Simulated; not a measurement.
# The substitutional impurity Lu_Sn in SnO2 (P4_2/mnm) at charge −1, part 2 of 2

How does the lattice of SnO2 (P4_2/mnm) respond to Lu_Sn at charge −1, and which states lie at the filling edge? The model is a cell of 72 host atoms with 1 Sn taken out and 1 Lu put in.

Plane-wave PAW DFT, r2SCAN; relaxation and single points of a defect supercell at fixed charge in a uniform background.

So far: Set-up; Relaxing the atoms, r2SCAN.

## 3. Single point on the relaxed structure

Level of this step: plane-wave PAW DFT, r2SCAN; single point of a charged defect supercell on the structure relaxed with r2SCAN; PAW set soft_1.

Defect states can disperse in a cell of this size, so the energy is taken again at a 2×2×2 shifted mesh, on the relaxed structure. This run also reports how far each state near the gap is spread.

The sampling is now a 2×2×2 shifted mesh.

Contents of qm1.point/input.yaml:

```yaml
crystal:
  checkpoint: "../qm1.relax.run"
  host: checkpoint
total_charge: -1
basis:
  ecutwfc: 500
  xc_grid: 2
hamiltonian:
  xc: r2scan
  pseudopotentials: { kind: paw, paw: { folder: soft_1 } }
kpoints:
  mp_grid: { grid: [2, 2, 2], shift: [0.5, 0.5, 0.5] }
scf:
  occupations: { method: fermi_dirac, width: 0.01 }
  max_iter: 100
output:
  forces: true
  eigenvalues: true
  charged_corrections:
    epsilon: [4.6, 4.6, 4.91]
    static_epsilon: [13.48, 13.48, 10.42]
    defect_position: [0.5, 0.5, 0.666667]
  eigenstates: { localisation: true }
  populations: true
  band_densities: [{ bands: [v1, v1] }, { bands: [c1, c1] }]
  write_density: true
  write_potential: true
  volumetric_format: npy
  elf: true
checkpoint:
  read: "../qm1.relax.run"
  write: "../qm1.point.run"
  compress: false
  write_wavefunctions: false
  write_every: 100000
```

Command:

```console
dft run input.yaml --threads 4 --pin off --max-ram 15073MiB --backend cpu --events-out ev --progress --plain --runs-dir out
```

Numbers of over 12 decimals in the logs are rounded to 6 here.

The program printed:

```text
[...]
crystal.checkpoint: the structure is that of <dir>, a `relax` run, at its step 5: its result, under r2scan at a charge of -1 e; 72 atoms read, 0 with a starting moment; crystal.structure_sha256 for this input is
Lu: projections on atomic orbitals take those of the free atom [Kr 4d10] 4f14 5s2 5p6 5d1 6s2, of charge +0.00 (hamiltonian.pseudopotentials.projection_atoms); the dataset's partial waves leave at most 4.6e-5 of an orbital's norm unspanned inside its sphere
[...]
Crystal: 72 atoms, lattice volume = 869.415 Å³
Basis set: ecut = 500 eV, 22119 PW (Γ), exchange–correlation on 144×144×144 points (8 copies of the dense FFT grid, shifted against one another)
Bands: 390, of which v1, the nominal top of the filled ones, is band 318 counted from 1 (317 counted from 0)
Symmetry: 1 space group operations
[...]
k-points: 4 of 8 (time reversal used)
[...]
SCF iter   5: F=-180929.885468 eV  HF=-180929.885468 eV  |F-HF|=1.99e-8  |Δ(HF+E_count)|=   1.93e-7  Δρ=4.04e-6  dr2=9.78e-8  dr2_τ=8.16e-9  ethr=1.57e-11  ⟨swp⟩=15.2  Hψ=16124  notcnv=0
SCF 1 converged in 5 iterations: F = -180929.885468 eV  dr2 = 9.78e-8
[...]
SCF converged after 5 iterations
Free energy (F): -180929.885468 eV
[...]
Internal energy: -180929.885468 eV  (E = F + TS)
E sigma→0 (E₀):  -180929.885468 eV
Fermi energy:    10.491085 eV
[...]
--- Forces (eV/Å), atoms counted from 1 ---
  atom   1  Sn     0.00692732     0.00181974     0.00050146
  atom   2  Sn     0.00298435    -0.00111367     0.00373307
  [... 15 atoms left out ...]
  atom  18  O     -0.01498104    -0.01559055    -0.00109518
  [... 9 atoms left out ...]
  atom  28  O     -0.00279213     0.00257081     0.00111658
  [... 5 atoms left out ...]
  atom  34  O     -0.00217462     0.00388861    -0.00262757
  [... 10 atoms left out ...]
  atom  45  O      0.00196724    -0.00452202     0.00043430
  [... 5 atoms left out ...]
  atom  51  O      0.00389853    -0.00102451     0.00122992
  [... 1 atom left out ...]
  atom  53  O      0.00138585     0.00099119    -0.00141527
  [... 2 atoms left out ...]
  atom  56  Sn    -0.00142045    -0.00088453    -0.00540796
  [... 5 atoms left out ...]
  atom  62  Sn    -0.00270185     0.00148145     0.00388491
  [... 5 atoms left out ...]
  atom  68  Lu    -0.00112653     0.00116388    -0.00008722
  [... 2 atoms left out ...]
  atom  71  O      0.01472009     0.01443925     0.00060837
  [... 1 atom left out ...]
  max |Σ_I F_I| component: 3.75e-4 eV/Å
[...]
F Makov-Payne    = n/a  (the rows are of the electrons' constant alone; dft place-levels tells what screens the charge)
[...]
--- Band table (eV) ---
[...]
[... further k-points left out ...]
--- Löwdin populations: 72 sites ---
  site symbol       q [e]
     0     Sn     12.1510
     1     Sn     12.1498
  [... 15 atoms left out ...]
    17      O      6.8268
  [... 9 atoms left out ...]
    27      O      6.8391
  [... 5 atoms left out ...]
    33      O      6.8391
  [... 10 atoms left out ...]
    44      O      6.8391
  [... 5 atoms left out ...]
    50      O      6.8391
  [... 1 atom left out ...]
    52      O      6.8663
  [... 2 atoms left out ...]
    55     Sn     12.1365
  [... 5 atoms left out ...]
    61     Sn     12.1365
  [... 5 atoms left out ...]
    67     Lu     23.9021
  [... 2 atoms left out ...]
    70      O      6.8268
  [... 1 atom left out ...]
  spilling = 0.004942 (of n_electrons = 636.000000)
--- Band densities, each state counted as filled ---
  window                                       electrons  max residual (eV)  cut levels
  bands: [v1, v1]                               2.000000             2.1e-9           0
  bands: [c1, c1]                               2.000000             3.5e-4           0
```

Run time: 2.9 min. Hardware: 4 threads of Arm Neoverse V2, shared host; peak memory 7.4 GiB; 11 min of CPU time.

In the SCF lines HF is the Harris–Foulkes energy and dr2 the Hartree energy of the density residual, in eV; the loop may stop once dr2 is under the threshold and the program's other checks hold. Hψ counts applications of the Hamiltonian.

Under r2SCAN at a 2×2×2 shifted mesh the largest force component on this structure is 0.02 eV/Å.

States next to the filling edge at the first k-point, on the run's own zero (eigenstates.tsv). The participation number counts the atoms that a state is spread over, of 72; bands count from 0.

```tsv
spin	band	energy (eV)	occupation	participation	largest share on	share
both	312	8.581	2.00	22.4	Lu68	0.10
both	313	8.662	2.00	3.7	Lu68	0.50
both	314	8.753	2.00	10.3	Lu68	0.19
both	315	8.914	2.00	38.0	Lu68	0.05
both	316	8.926	2.00	5.3	Lu68	0.40
both	317	8.928	2.00	5.8	Lu68	0.38
both	318	12.030	0.00	68.4	Sn1	0.02
both	319	13.454	0.00	46.7	Sn32	0.04
both	320	13.630	0.00	49.5	Sn14	0.04
both	321	13.752	0.00	61.1	Sn7	0.03
both	322	14.192	0.00	57.6	Sn13	0.03
```

Under r2SCAN at the first k-point of a 2×2×2 shifted mesh, the highest filled state is spread over 6 of 72 atoms, and the lowest empty one, 3.10 eV above it, is spread over 68 of 72 atoms.

Valence electrons by atom (Löwdin), nearest atoms first, with the excess over far atoms of the same element, which can also hold differences between inequivalent host sites (the log counts sites from 0):

```tsv
atom	distance from the centre (Å)	electrons	excess
Lu68	0.00	23.902	-
O18	2.15	6.827	-0.043
O71	2.15	6.827	-0.043
O51	2.17	6.839	-0.031
O34	2.18	6.839	-0.031
O45	2.18	6.839	-0.031
O28	2.18	6.839	-0.031
Sn56	3.20	12.137	-0.014
```

Smooth density of the highest filled band in the ab plane at fractional z = 0.667, through the centre, with atoms of Sn and O and Lu within 0.45 Å of it.

Ten steps, logarithmic in the rise over the least value, from '_' (0.0 Å⁻³) to '@' (1.5 Å⁻³), each cell a mean:
```
______________________________________________________
______________________________________________________
________________....__________________________..______
________________......______________________....______
__________________....______________________....______
__________________________________....________________
________________________________::----..______________
______....____________________..--++==--..____________
________....____________________::==++--..____________
__________________________....____::::..______________
________________________::****==______________________
______________________::##@@@@++..____________________
______________________::**%%##--______________________
________________....____--==::________________________
______________..--==--..____________________..________
______________::==++==::____________________......____
______________..--==--..______________________....____
________________..::..________________________________
______________________________________________________
______......____________________..::__________________
______......______________________..::..______________
____________________________________..________________
______________________________________________________
______________________________________________________
```
Columns run along a (9.5 Å), rows up along b (9.5 Å). Atoms in or near the plane, at fractional coordinates: Sn at (0.00, 0.00), O at (0.15, 0.15), O at (0.34, 0.34), Sn at (0.00, 0.50), O at (0.15, 0.65), O at (0.35, 0.85), Sn at (0.50, 0.00), O at (0.65, 0.15), O at (0.85, 0.35), Lu at (0.50, 0.50), O at (0.66, 0.66), O at (0.85, 0.85).

Smooth density of the lowest empty band in the ab plane at fractional z = 0.667, through the centre, with atoms of Sn and O and Lu within 0.45 Å of it.

Values in units of 1e-2 Å⁻³, 13 rows by 16 columns, each cell a mean:
```
 0.2  0.5  0.2  0.1  0.0  0.1  0.4  0.4  0.3  0.7  0.3  0.1  0.0  0.1  0.2  0.4
 0.4  0.3  0.2  0.1  0.3  2.1  0.7  0.3  0.5  0.3  0.1  0.1  0.1  1.7  1.0  0.2
 0.1  0.1  0.1  0.1  0.2  1.3  0.4  0.0  0.1  0.1  0.0  0.0  0.1  0.7  0.4  0.0
 0.0  0.1  0.8  0.3  0.1  0.1  0.0  0.0  0.0  0.1  1.3  1.2  0.0  0.1  0.0  0.0
 0.2  0.3  2.5  0.8  0.0  0.1  0.1  0.1  0.1  0.2  1.6  1.7  0.0  0.1  0.2  0.3
 0.5  0.4  0.2  0.1  0.0  0.1  0.0  0.0  0.1  0.1  0.1  0.1  0.0  0.1  0.5  0.6
-0.1  0.7  0.3  0.1  0.0  0.1  0.0  0.2  0.3  0.0  0.1  0.0  0.0  0.1  0.6  0.2
 0.6  0.5  0.2  0.0  0.1  0.2  0.2  0.1  0.0  0.0  0.1  0.0  0.1  0.5  0.3  0.5
 0.2  0.1  0.1  0.0  1.0  3.4  0.4  0.1  0.1  0.1  0.1  0.1  0.3  2.6  1.0  0.1
 0.0  0.0  0.1  0.0  0.2  0.8  0.1  0.0  0.0  0.0  0.1  0.1  0.1  0.3  0.1  0.0
 0.1  0.3  1.6  0.4  0.0  0.1  0.1  0.1  0.1  0.3  2.0  0.9  0.1  0.1  0.1  0.1
 0.4  0.3  1.3  0.3  0.0  0.1  0.3  0.6  0.5  0.3  1.2  0.5  0.0  0.1  0.3  0.5
 0.1  0.4  0.1  0.0  0.0  0.2  0.6  0.3  0.0  0.6  0.2  0.0  0.0  0.1  0.5  0.2
```
Columns run along a (9.5 Å), rows up along b (9.5 Å). Atoms in or near the plane, at fractional coordinates: Sn at (0.00, 0.00), O at (0.15, 0.15), O at (0.34, 0.34), Sn at (0.00, 0.50), O at (0.15, 0.65), O at (0.35, 0.85), Sn at (0.50, 0.00), O at (0.65, 0.15), O at (0.85, 0.35), Lu at (0.50, 0.50), O at (0.66, 0.66), O at (0.85, 0.85).

Electrostatic potential energy in the ab plane at fractional z = 0.667, through the centre, with atoms of Sn and O and Lu within 0.45 Å of it. With pseudopotentials it is smooth inside the atoms' cores, unlike the true potential.

Ten even steps from '0' (-33 eV) to '9' (16 eV), each cell a mean:
```
953799999973597358999998537
336899999776332478999987743
678999984126767889999721377
999999971015999999999500289
999999984138999999998732599
999999888899999999988888999
999757889999999984478999999
997202799999999940038999999
886102799999888851148999988
457546999987645776689999864
534799999985000268999998634
963799999973000058999998539
953799999973000158999998537
336899999886311478999987742
678999984247777889999621477
999999961017999999999400289
999999972138999999998622699
999999888799999999988888999
999757889999999985588899999
996102799999999840048999999
885002799999888830049999988
456436999987544664589999864
534799999974354368999998634
973799999973699448999998539
```
Columns run along a (9.5 Å; values clipped at the 3rd and 97th percentile), rows up along b (9.5 Å). Atoms in or near the plane, at fractional coordinates: Sn at (0.00, 0.00), O at (0.15, 0.15), O at (0.34, 0.34), Sn at (0.00, 0.50), O at (0.15, 0.65), O at (0.35, 0.85), Sn at (0.50, 0.00), O at (0.65, 0.15), O at (0.85, 0.35), Lu at (0.50, 0.50), O at (0.66, 0.66), O at (0.85, 0.85).

From the caveats of place-levels on the r2SCAN run of this state at a 2×2×2 shifted mesh, each cut to its opening words:

- charge −1: it parts from the run at its places by a charge that spreads by about 3.5 Å along one vector (1.7 Å or more is wide), by its potential at epsilon [4.6, 4.6, [...]

## 4. Results

| Quantity | Value |
| --- | --- |
| charge | −1 |
| total moment | none, the run has no spin polarisation |
| energy gained in the first finished relaxation of this state as set up | 2.57 eV, from the randomly displaced start |
| largest displacement from the ideal sites | 0.11 Å |
| neighbours of Lu68 | O 2.15, O 2.15, O 2.18, O 2.18, O 2.18, O 2.18 Å |
| move of Lu68 off its site | 0.00 Å |
| highest filled state at the first k-point | spread over 6 of 72 atoms |
| lowest empty state at the first k-point | 3.10 eV above it, spread over 68 of 72 atoms |

**Reading.** At charge −1 the cell relaxes by 2.57 eV from its start (a figure that depends in part on that start) in its first finished relaxation; after the last one (r2SCAN) atoms stand up to 0.11 Å from the ideal sites; at the first k-point the highest filled state is spread over 6 of 72 atoms and the lowest empty one lies 3.10 eV above it. place-levels (r2SCAN) holds charge −1 at 0 μB, and puts (0/−1) at 0.05 eV above the valence top, with a gap of 1.80 eV. The energy fell by 2.574 eV from the randomly displaced start; against the sites as typed, O34 ends farthest off, by 0.11 Å, once the mean shift is taken out. Against a neutral run at the same places, place-levels reads the difference in charge as wide (3.51 Å where it is widest against the cell, wide from 1.66 Å); the carrier so read can be that of either run. Keep in mind: r2SCAN makes the gap too small and tends to spread out bound carriers; spin–orbit coupling, which can matter with heavy atoms, is left out.

[Logs are printed without paths, hosts, clocks, repeated set-up lines and the standing remarks that a program may print on its own settings, such as how far it seeks lower states.]

[Hosts, paths, dates, database ids (printed as entryN), source tags and the programs' standing remarks are cut or masked in the printed files.]

[A defect's name tells the site on which it was built; relaxed atoms can leave that site.]

[For some hosts the program warned that the k-mesh of the response run may be too coarse for force constants and the static dielectric constant; such warnings are not shown here.]
